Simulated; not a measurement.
# Doping YCu (Pm-3m) with electrons and holes

Wanted: the effect of band filling on phonon scattering in YCu (Pm-3m).

Main program and level: unnamed code; DFT PBEsol, scalar-relativistic, plane waves, PAW; PAW set soft_1.

This is a report of a sequence of runs, with most program output left out.

### 1. Starting point

Symmetry: Pm-3m, No. 221, cubic system. The conventional cell has a = 3.458 Å, b = 3.458 Å, c = 3.458 Å, α = 90.00°, β = 90.00°, γ = 90.00°. Nearest to Y lie 8 Cu at 2.99 Å. Cu has 8 Y at 2.99 Å nearest. Farther neighbours are not listed.

As a file:

```
Y Cu
1.0
     3.45812    0.00000    0.00000
     0.00000    3.45812    0.00000
     0.00000    0.00000    3.45812
Y Cu
1 1
Direct
  0.00000 0.00000 0.00000
  0.50000 0.50000 0.50000
```

### 2. Relaxation

Lattice constant and positions set the bands and the force constants, so the cell is relaxed first.

Input file input.yaml:

```yaml
crystal:
  lattice:
    - [3.45811539, 0.0, 0.0]
    - [0.0, 3.45811539, 0.0]
    - [0.0, 0.0, 3.45811539]
  atoms:
    - { symbol: "Y", position: [0.0, 0.0, 0.0] }
    - { symbol: Cu, position: [0.5, 0.5, 0.5] }
kpoints:
  mp_grid: { grid: [8, 8, 8] }
hamiltonian:
  xc: pbesol
  pseudopotentials: { kind: paw, paw: { folder: soft_1 }, xc_functional: pbe }
scf:
  occupations: { method: gaussian, width: 0.1 }
output:
  forces: true
  stress: true
  eigenvalues: true
  write_density: true
  write_potential: true
  elf: true
  volumetric_format: npy
relax:
  adjacent_minimum: "off"
  f_tol: 0.005
  max_steps: 80
  cell: { stress_tol: 0.05 }
```

On the command line:

```console
$ dft run input.yaml --threads 4 --pin off --max-ram 12288MiB --backend cpu --events-out ev --progress --plain --runs-dir out
```

It took 2.6 s on 4 threads of Arm Neoverse V2, shared host; peak memory 0.41 GiB.

The steps of the relaxation:

```csv
step,energy less that of the first step (eV),largest force component (eV/Å),pressure (GPa),volume (Å³)
1,0.0000,0.0000,-2.25,41.35
2,-0.0060,0.0000,1.50,39.35
3,-0.0093,0.0000,-0.07,40.13
4,-0.0093,0.0000,0.00,40.09
5,-0.0091,0.0000,0.00,40.09
```

The log counts 1 steps on a newly chosen plane-wave basis, not all of them marked here; energy and pressure can jump at such steps.

```csv
"conventional cell, symmetrised",before,after,change
a (Å),3.458,3.423,-1.0 %
b (Å),3.458,3.423,-1.0 %
c (Å),3.458,3.423,-1.0 %
volume (Å³/atom),20.68,20.05,-3.0 %
```

The relaxed structure:

```xyz
2
Lattice="3.4226 0.0000 0.0000 0.0000 3.4226 0.0000 0.0000 0.0000 3.4226" Properties=species:S:1:pos:R:3 pbc="T T T"
Y     0.0000    0.0000    0.0000
Cu    1.7113    1.7113    1.7113
```

This step gave:

| Quantity | Value |
| --- | --- |
| pressure | -3.42e-4 GPa |
| volume per atom | 20.05 Å³/atom |
| metallic on mesh | yes |
| gap on the k-mesh | 0 eV |

ELF in the ac plane at fractional y = 0.000, with atoms of Y within 0.2 Å of it. It is the smooth field of the valence electrons, not physical close to the nuclei.

Values, 13 rows by 14 columns, each cell a mean:
```
0.61 0.74 0.84 0.76 0.37 0.10 0.08 0.10 0.07 0.12 0.48 0.81 0.83 0.71
0.82 0.84 0.83 0.64 0.25 0.10 0.13 0.17 0.12 0.11 0.33 0.71 0.84 0.84
0.79 0.76 0.63 0.35 0.15 0.15 0.24 0.29 0.22 0.14 0.17 0.42 0.66 0.77
0.40 0.34 0.23 0.14 0.16 0.26 0.36 0.40 0.34 0.24 0.15 0.15 0.25 0.36
0.10 0.09 0.10 0.16 0.26 0.36 0.42 0.44 0.42 0.35 0.23 0.14 0.10 0.09
0.07 0.09 0.15 0.27 0.38 0.43 0.45 0.45 0.44 0.42 0.36 0.24 0.14 0.08
0.07 0.10 0.17 0.29 0.39 0.44 0.45 0.45 0.45 0.43 0.37 0.25 0.15 0.09
0.07 0.08 0.11 0.19 0.31 0.39 0.44 0.45 0.43 0.38 0.28 0.16 0.10 0.07
0.29 0.25 0.17 0.13 0.18 0.28 0.38 0.41 0.37 0.26 0.16 0.13 0.19 0.26
0.71 0.66 0.51 0.26 0.14 0.17 0.28 0.33 0.26 0.16 0.15 0.32 0.54 0.67
0.83 0.84 0.80 0.57 0.21 0.11 0.15 0.20 0.14 0.11 0.28 0.65 0.81 0.84
0.67 0.77 0.85 0.75 0.35 0.10 0.08 0.11 0.08 0.11 0.45 0.80 0.84 0.75
0.42 0.65 0.83 0.79 0.41 0.11 0.06 0.08 0.06 0.13 0.53 0.83 0.81 0.60
```
Columns run along a (3.4 Å), rows up along c (3.4 Å). Atoms in or near the plane, at fractional coordinates: Y at (0.00, 0.00).

Valence density in the ac plane at fractional y = 0.000, with atoms of Y within 0.2 Å of it. It is the smooth field of the valence electrons, not physical close to the nuclei.

Values in e/Å³, 13 rows by 14 columns, each cell a mean:
```
3.2 3.4 2.8 1.4 0.5 0.2 0.1 0.1 0.1 0.2 0.6 1.7 3.0 3.4
3.1 2.8 2.0 0.9 0.3 0.2 0.1 0.1 0.1 0.2 0.4 1.1 2.2 2.9
1.7 1.4 0.9 0.4 0.2 0.1 0.1 0.1 0.1 0.1 0.2 0.5 1.0 1.5
0.5 0.4 0.3 0.2 0.1 0.1 0.1 0.1 0.1 0.1 0.2 0.2 0.3 0.4
0.2 0.2 0.1 0.1 0.1 0.1 0.1 0.1 0.1 0.1 0.1 0.1 0.2 0.2
0.1 0.1 0.1 0.1 0.1 0.1 0.1 0.2 0.1 0.1 0.1 0.1 0.1 0.1
0.1 0.1 0.1 0.1 0.1 0.1 0.1 0.2 0.1 0.1 0.1 0.1 0.1 0.1
0.1 0.1 0.1 0.1 0.1 0.1 0.1 0.1 0.1 0.1 0.1 0.1 0.1 0.1
0.4 0.3 0.3 0.2 0.1 0.1 0.1 0.1 0.1 0.1 0.1 0.2 0.3 0.4
1.2 1.0 0.7 0.3 0.2 0.1 0.1 0.1 0.1 0.1 0.2 0.4 0.7 1.1
2.8 2.4 1.7 0.8 0.3 0.2 0.1 0.1 0.1 0.2 0.4 1.0 1.8 2.6
3.3 3.3 2.7 1.3 0.4 0.2 0.1 0.1 0.1 0.2 0.6 1.6 2.9 3.4
2.8 3.3 3.0 1.6 0.5 0.2 0.1 0.1 0.1 0.2 0.7 2.0 3.2 3.2
```
Columns run along a (3.4 Å), rows up along c (3.4 Å). Atoms in or near the plane, at fractional coordinates: Y at (0.00, 0.00).

Electrostatic potential energy in the ac plane at fractional y = 0.000, with atoms of Y within 0.2 Å of it. With pseudopotentials it is smooth inside the atoms' cores, unlike the true potential.

Values in eV, 13 rows by 14 columns, each cell a mean:
```
-45 -44 -38 -21  -2   7  11  12  10   6  -6 -26 -40 -44
-41 -38 -29 -12   3   9  12  13  11   8   0 -16 -31 -39
-26 -21 -12   0   8  11  13  14  13  11   6  -2 -14 -23
 -3  -1   4   8  11  13  14  15  14  13  11   7   3  -1
  7   8   9  12  13  15  15  16  15  14  13  11   9   8
 11  11  12  13  15  15  16  16  16  15  14  13  12  11
 11  12  12  14  15  15  16  16  16  15  14  13  12  11
  9   9  11  12  14  15  16  16  15  15  14  12  10   9
  0   2   5   9  12  14  15  15  15  13  11   8   5   2
-18 -14  -6   3   9  12  14  14  13  11   8   1  -8 -16
-38 -34 -25  -8   4  10  12  13  12   9   2 -12 -27 -36
-45 -43 -37 -20  -1   8  11  12  10   7  -5 -25 -38 -44
-45 -45 -40 -25  -4   7  10  11  10   6  -8 -30 -42 -45
```
Columns run along a (3.4 Å; values clipped at the 3rd and 97th percentile), rows up along c (3.4 Å). Atoms in or near the plane, at fractional coordinates: Y at (0.00, 0.00).

The largest force is now zero by symmetry and the largest stress component 3.4e-4 GPa, small enough for phonons.

### 3. Coupling and resistivity: q 2×2×2, k 6×6×6, scattering 12×12×12

Phonons, couplings and the Boltzmann equation in one run.

Input file input.yaml:

```yaml
crystal:
  lattice:
    - [3.4226369354, 0.0, 0.0]
    - [0.0, 3.4226369354, 0.0]
    - [0.0, 0.0, 3.4226369354]
  atoms:
    - { symbol: "Y", position: [0.0, 0.0, 0.0] }
    - { symbol: Cu, position: [0.5, 0.5, 0.5] }
kpoints:
  mp_grid: { grid: [6, 6, 6] }
hamiltonian:
  xc: pbesol
  pseudopotentials: { kind: paw, paw: { folder: soft_1 }, xc_functional: pbe }
scf:
  occupations: { method: methfessel_paxton, width: 0.2 }
output:
  eigenvalues: true
phonons:
  method: dfpt
  qmesh: [2, 2, 2]
  temperatures: { t_max: 1000, t_step: 50 }
  qpath:
    path:
      - [[0.0, 0.0, 0.0], [0.0, 0.5, 0.0], [0.5, 0.5, 0.0], [0.0, 0.0, 0.0], [0.5, 0.5, 0.5], [0.0, 0.5, 0.0]]
      - [[0.5, 0.5, 0.5], [0.5, 0.5, 0.0]]
    npoints: 10
  electrical_resistivity:
    mesh: [12, 12, 12]
    temperatures: [20.0, 50.0, 77.0, 100.0, 150.0, 200.0, 300.0, 400.0, 600.0, 800.0]
```

Elapsed: 29 s, on 4 threads; peak memory 0.68 GiB.

This step gave:

```
zero point energy                                                              : 0.04105 eV/cell
share of imaginary modes in the plain interpolation between solved wavevectors : 0
highest frequency, solved or plainly interpolated                              : 171.7 cm⁻¹
Debye temperature (second moment)                                              : 217 K
resistivity at 300 K                                                           : 17.79 μΩ cm
coupling constant λ                                                            : 0.3613
density of states at the Fermi level                                           : 0.5469 states/eV a spin and cell
log mean phonon energy ħω_log                                                  : 11.22 meV
transport coupling constant λ_tr                                               : 0.3921, 0.3921, 0.3921 (xx, yy, zz)
Drude plasma energy                                                            : 5.04, 5.04, 5.04 eV (xx, yy, zz)
resistivity times mean free path                                               : 11.64, 11.64, 11.64 × 10⁻¹⁶ Ω m² (xx, yy, zz)
second-moment phonon energy ħω₂                                                : 13.25 meV, from the broadened α²F curve
coupling λ by branch                                                           : 0.103, 0.0805, 0.0484, 0.0292, 0.0447, 0.0551 (branches by rank of frequency)
```

Solved on the 2×2×2 mesh alone; all other wavevectors are interpolated. The phonon branches at the labelled points (cm⁻¹):

```csv
point,branch 1,branch 2,branch 3,branch 4,branch 5,branch 6
Γ,0,0,0,147,147,147
halfway,57,57,84,137,137,154
X,95,95,104,116,116,172
halfway,69,82,85,114,140,170
M,38,38,65,111,166,166
halfway,63,67,101,128,135,156
Γ,0,0,0,147,147,147
halfway,77,77,96,134,146,146
R,82,82,82,170,170,170
halfway,63,87,96,130,139,170
X,95,95,104,116,116,172
jump to R,82,82,82,170,170,170
halfway,64,64,98,129,168,168
M,38,38,65,111,166,166
```

The Eliashberg function α²F has structure finer than the step of the table below, so its rows give means over 0.5 meV, whole bins alone (the curve runs from 0.083 to 21.2 meV). Peaks (meV: height): α²F 8.23: 0.237, 17.21: 0.157, 20.70: 0.598; α²F tr 8.23: 0.273, 20.70: 0.698.

Eliashberg function α²F against phonon energy; means over each step:

```csv
phonon energy (meV),α²F,α²F tr
1.5,5.1e-5,0
2.0,1.7e-4,5.1e-5
2.5,5.4e-4,1.5e-4
3.0,0.00131,3.5e-4
3.5,0.00203,7.1e-4
4.0,0.00280,0.00111
4.5,0.00403,0.00175
5.0,0.0100,0.00728
5.5,0.0302,0.0287
6.0,0.0499,0.0512
6.5,0.0727,0.0780
7.0,0.103,0.113
7.5,0.145,0.161
8.0,0.220,0.253
8.5,0.218,0.249
9.0,0.197,0.229
9.5,0.200,0.233
10.0,0.171,0.193
10.5,0.123,0.139
11.0,0.116,0.131
11.5,0.113,0.121
12.0,0.125,0.132
12.5,0.107,0.108
13.0,0.0470,0.0490
13.5,0.0416,0.0489
14.0,0.0667,0.0811
14.5,0.0623,0.0736
15.0,0.0697,0.0765
15.5,0.102,0.104
16.0,0.0899,0.0895
16.5,0.105,0.101
17.0,0.135,0.126
17.5,0.124,0.120
18.0,0.0854,0.0858
18.5,0.112,0.107
19.0,0.165,0.159
19.5,0.187,0.185
20.0,0.242,0.250
20.5,0.458,0.533
```

Resistivity, by row:

```csv
T (K),ρ_xx (μΩ cm),ρ_yy,ρ_zz,"ρ by Ziman's lowest order, mean","ρ by relaxation times, mean",within 2 % of the coarser mesh
20,0.08601,0.08601,0.08601,0.151,0.09355,no
50,1.496,1.496,1.496,1.726,1.431,no
77,3.355,3.355,3.355,3.592,3.168,no
100,4.964,4.964,4.964,5.195,4.673,no
150,8.318,8.318,8.318,8.576,7.817,no
200,11.53,11.53,11.53,11.85,10.84,no
300,17.79,17.79,17.79,18.25,16.71,no
400,23.95,23.95,23.95,24.57,22.51,no
600,36.22,36.22,36.22,37.2,34.08,no
800,48.58,48.58,48.58,50.09,45.78,no
```

Some points of the scattering mesh along the symmetry lines, up to three branches each (those of largest λ), at most 39 rows; the frequencies are those of the scattering step, which can differ from the solved and plainly interpolated ones; single rows converge slowly. Mode couplings:

```csv
q1,q2,q3,branch,ħω (meV),λ_q,half width (meV)
0,0.3333,0,1,9.13,0.0215,0.00308
0,0.3333,0,3,12,0.046,0.0114
0,0.3333,0,6,20.08,0.0971,0.0672
0.1667,0.5,0,1,10.04,0.105,0.0182
0.1667,0.5,0,5,15.46,0.0725,0.0298
0.1667,0.5,0,6,21.2,0.075,0.0579
0.5,0.5,0,1,4.71,0.401,0.0153
0.5,0.5,0,2,4.71,0.401,0.0153
0.5,0.5,0,5,20.62,0.081,0.0592
0.1667,0.1667,0,1,6.29,0.0433,0.00294
0.1667,0.1667,0,3,10.27,0.0457,0.00829
0.1667,0.1667,0,4,17.02,0.0532,0.0265
0.25,0.25,0.25,1,9.56,0.0679,0.0107
0.25,0.25,0.25,2,9.56,0.0679,0.0107
0.25,0.25,0.25,3,11.94,0.0554,0.0136
0.4167,0.5,0.4167,1,9.67,0.188,0.0302
0.4167,0.5,0.4167,2,10.09,0.176,0.0307
0.4167,0.5,0.4167,3,10.37,0.129,0.0238
0.0833,0.5,0.0833,1,10.36,0.0863,0.0159
0.0833,0.5,0.0833,4,14.01,0.0769,0.0259
0.0833,0.5,0.0833,6,21.26,0.0571,0.0443
0.5,0.5,0.3333,1,9.12,0.189,0.0271
0.5,0.5,0.3333,2,9.12,0.189,0.0271
0.5,0.5,0.3333,3,11.21,0.106,0.0228
0.5,0.5,0,1,4.71,0.401,0.0153
0.5,0.5,0,2,4.71,0.401,0.0153
0.5,0.5,0,5,20.62,0.081,0.0592
```

Largest shares of lambda; single rows converge slowly. Strongest modes:

```csv
q1,q2,q3,star,branch,ħω (meV),λ_q,half width (meV)
0.08333,0.3333,0.4167,48,1,7.087,0.16,0.01381
0.25,0.3333,0.4167,48,1,8.285,0.1338,0.01578
0.1667,0.3333,0.4167,48,1,7.595,0.1291,0.01279
0.08333,0.4167,-0.5,24,2,6.227,0.2502,0.01667
0.08333,0.4167,0.4167,24,1,6.15,0.2443,0.01588
0.08333,0.4167,-0.5,24,1,5.72,0.2109,0.01186
0.25,0.3333,-0.5,24,1,7.824,0.2046,0.02152
0.1667,0.4167,-0.5,24,2,7.229,0.1996,0.01792
```

300 K. Cumulative share of the conductivity, along x against mean free path:

```csv
mean free path (nm),"cumulative share of the conductivity, along x"
3.98,0.00651
4.47,0.0407
5.01,0.0964
5.62,0.177
6.31,0.518
7.08,0.596
7.94,0.741
8.91,0.837
10,0.937
```

Resistivity by mesh:

```csv
mesh,T (K),mean rho (μΩ cm)
12x12x12,20,0.08601
12x12x12,300,17.79
12x12x12,800,48.58
6x6x6,20,0.06986
6x6x6,300,15.59
6x6x6,800,43.56
3x3x3,20,0.05484
3x3x3,300,20.96
3x3x3,800,57.11
```

No LO-TO term; unit eigenvectors of the mass-weighted matrix. The modes at Γ (shares of kinetic energy by element, %):

```csv
mode,frequency (cm⁻¹),symmetry,Y %,Cu %
1,0.0,T1u,58,42
2,0.0,T1u,58,42
3,0.0,T1u,58,42
4,146.7,T1u,42,58
5,146.7,T1u,42,58
6,146.7,T1u,42,58
```

Displacements in mode 6 (146.7 cm⁻¹), the largest set to 1:
```
Y1   0.00  0.00 -0.71
Cu2  0.00  0.00  1.00
```

Harmonic mean-square displacement, third of the trace. U eq, by row:

```csv
T (K),Y1 U_eq (Å²),Cu2 U_eq (Å²)
0,0.00172,0.00312
100,0.00313,0.00635
300,0.00824,0.01741
600,0.01625,0.03451
```

By its own test the run is not converged in the mesh. λ = 0.361 and 17.8 μΩ cm at 300 K. The run's own test puts 12 % between its two finest meshes on the component of the resistivity at 300 K that moves most, so it is not converged.

### 4. Electron–phonon run: 0.2 holes added a cell on a uniform background

Added charge moves the Fermi level through the bands.

Changes to input.yaml since step 3:

```diff
@@ -8,2 +8,3 @@
     - { symbol: Cu, position: [0.5, 0.5, 0.5] }
+total_charge: 0.2
 kpoints:
```

Run time: 29 s. Hardware: 4 threads; peak memory 0.69 GiB; 1.8 min of CPU time.

Numbers from this step:

```yaml
zero_point_energy: 0.03928 eV/cell
highest_frequency_solved_or_plainly_interpolated: 166.9 cm⁻¹
debye_temperature_second_moment: 209 K
resistivity_at_300_k: 17.97 μΩ cm
coupling_constant_lambda: 0.434
density_of_states_at_the_fermi_level: 0.5885 states/eV a spin and cell
log_mean_phonon_energy_omega_log: 9.704 meV
transport_coupling_constant_lambda_tr: 0.4589, 0.4589, 0.4589 (xx, yy, zz)
drude_plasma_energy: 5.445, 5.445, 5.445 eV (xx, yy, zz)
resistivity_times_mean_free_path: 10.48, 10.48, 10.48 × 10⁻¹⁶ Ω m² (xx, yy, zz)
second_moment_phonon_energy_omega: 11.92 meV, from the broadened α²F curve
coupling_lambda_by_branch: 0.131, 0.113, 0.0604, 0.0316, 0.0464, 0.0515 (branches by rank of frequency)
```

The Eliashberg function α²F has structure finer than the step of the table below, so its rows give means over 0.5 meV, whole bins alone (the curve runs from 0.081 to 20.6 meV). Peaks (meV: height): α²F 6.22: 0.274, 16.73: 0.151, 18.51: 0.299, 20.13: 0.433; α²F tr 6.71: 0.312, 20.13: 0.496.

Eliashberg function α²F against phonon energy; means over each step:

```csv
phonon energy (meV),α²F,α²F tr
1.0,2.4e-5,0
1.5,1.3e-4,2.7e-5
2.0,4.6e-4,1.4e-4
2.5,0.00139,4.3e-4
3.0,0.00243,8.8e-4
3.5,0.00358,0.00148
4.0,0.00521,0.00243
4.5,0.00851,0.00481
5.0,0.0382,0.0299
5.5,0.0948,0.0930
6.0,0.215,0.241
6.5,0.266,0.300
7.0,0.231,0.259
7.5,0.234,0.256
8.0,0.188,0.203
8.5,0.163,0.179
9.0,0.160,0.169
9.5,0.138,0.140
10.0,0.122,0.125
10.5,0.107,0.116
11.0,0.106,0.119
11.5,0.122,0.138
12.0,0.126,0.139
12.5,0.0583,0.0612
13.0,0.00910,0.00983
13.5,0.0365,0.0436
14.0,0.0828,0.0928
14.5,0.0899,0.0979
15.0,0.107,0.108
15.5,0.0933,0.0919
16.0,0.0953,0.0947
16.5,0.123,0.118
17.0,0.134,0.125
17.5,0.0998,0.0992
18.0,0.0955,0.0974
18.5,0.228,0.209
19.0,0.249,0.248
19.5,0.271,0.274
20.0,0.343,0.381
```

Resistivity, by row:

```csv
T (K),ρ_xx (μΩ cm),ρ_yy,ρ_zz,"ρ by Ziman's lowest order, mean","ρ by relaxation times, mean",within 2 % of the coarser mesh
20,0.145,0.145,0.145,0.2299,0.1557,yes
50,1.726,1.726,1.726,1.943,1.698,yes
77,3.577,3.577,3.577,3.811,3.483,yes
100,5.154,5.154,5.154,5.4,5.001,yes
150,8.456,8.456,8.456,8.761,8.184,yes
200,11.66,11.66,11.66,12.05,11.27,yes
300,17.97,17.97,17.97,18.55,17.35,yes
400,24.3,24.3,24.3,25.08,23.44,yes
600,37.15,37.15,37.15,38.37,35.78,yes
800,50.31,50.31,50.31,52.04,48.4,yes
```

By its own test the run is not converged in the mesh. λ = 0.434 and 18.0 μΩ cm at 300 K, against 0.361 and 17.8 in the neutral cell (+20.1 % and +1.0 %). N(E_F) moves by +7.6 % and the coupling-weighted phonon energy by -10.0 %; λ goes as N/ω², which would give +33.0 % if the matrix elements stayed.

### 5. Resistivity: 0.2 electrons added a cell on a uniform background

Changes to input.yaml since step 4:

```diff
@@ -8,3 +8,3 @@
     - { symbol: Cu, position: [0.5, 0.5, 0.5] }
-total_charge: 0.2
+total_charge: -0.2
 kpoints:
```

Wall time 29 s (4 threads); peak memory 0.68 GiB; 1.8 min of CPU time.

Numbers from this step:

```yaml
zero_point_energy: 0.03966 eV/cell
highest_frequency_solved_or_plainly_interpolated: 169.5 cm⁻¹
resistivity_at_300_k: 26.01 μΩ cm
coupling_constant_lambda: 0.4754
density_of_states_at_the_fermi_level: 0.5717 states/eV a spin and cell
log_mean_phonon_energy_omega_log: 9.313 meV
transport_coupling_constant_lambda_tr: 0.5488, 0.5488, 0.5488 (xx, yy, zz)
drude_plasma_energy: 4.861, 4.861, 4.861 eV (xx, yy, zz)
resistivity_times_mean_free_path: 11.82, 11.82, 11.82 × 10⁻¹⁶ Ω m² (xx, yy, zz)
second_moment_phonon_energy_omega: 12.05 meV, from the broadened α²F curve
coupling_lambda_by_branch: 0.167, 0.105, 0.0544, 0.0302, 0.0529, 0.0661 (branches by rank of frequency)
```

Some points of the scattering mesh along the symmetry lines, up to three branches each (those of largest λ), at most 39 rows; the frequencies are those of the scattering step, which can differ from the solved and plainly interpolated ones; single rows converge slowly. Mode couplings:

```csv
q1,q2,q3,branch,ħω (meV),λ_q,half width (meV)
0,0.3333,0,1,9.36,0.0255,0.00402
0,0.3333,0,3,11.65,0.0632,0.0154
0,0.3333,0,6,19.88,0.127,0.0905
0.1667,0.5,0,1,9.86,0.165,0.0289
0.1667,0.5,0,5,14.77,0.0931,0.0365
0.1667,0.5,0,6,20.53,0.0998,0.0755
0.5,0.5,0,1,1.78,3.83,0.0219
0.5,0.5,0,2,1.78,3.83,0.0219
0.5,0.5,0,5,18.76,0.109,0.0686
0.1667,0.1667,0,1,6.37,0.0391,0.00285
0.1667,0.1667,0,3,9.77,0.0612,0.0105
0.1667,0.1667,0,4,17.11,0.061,0.0321
0.25,0.25,0.25,1,9.3,0.0542,0.00842
0.25,0.25,0.25,5,17.41,0.0606,0.033
0.25,0.25,0.25,6,17.41,0.0606,0.033
0.4167,0.5,0.4167,1,9.78,0.24,0.0412
0.4167,0.5,0.4167,2,10.26,0.2,0.0379
0.4167,0.5,0.4167,3,10.47,0.12,0.0236
0.0833,0.5,0.0833,1,10.48,0.125,0.0246
0.0833,0.5,0.0833,3,13.54,0.119,0.0393
0.0833,0.5,0.0833,6,20.78,0.0829,0.0643
0.5,0.5,0.3333,1,9.08,0.242,0.0358
0.5,0.5,0.3333,2,9.08,0.242,0.0358
0.5,0.5,0.3333,3,11.3,0.0755,0.0173
0.5,0.5,0,1,1.78,3.83,0.0219
0.5,0.5,0,2,1.78,3.83,0.0219
0.5,0.5,0,5,18.76,0.109,0.0686
```

By its own test the run is not converged in the mesh. λ = 0.475 and 26.0 μΩ cm at 300 K, against 0.361 and 17.8 in the neutral cell (+31.6 % and +46.2 %). N(E_F) moves by +4.5 % and the coupling-weighted phonon energy by -9.1 %; λ goes as N/ω², which would give +26.4 % if the matrix elements stayed. The run's own test puts 19 % between its two finest meshes on the component of the resistivity at 300 K that moves most. By the run's own test λ moves by 14 % between its two finest scattering meshes.

(Part 1 of 2 ends here.)

[Logs are printed without paths, hosts, clocks, repeated set-up lines and the standing remarks that a program may print on its own settings, such as how far it seeks lower states.]

[Hosts, paths, dates, database ids (printed as entryN), source tags and the programs' standing remarks are cut or masked in the printed files.]
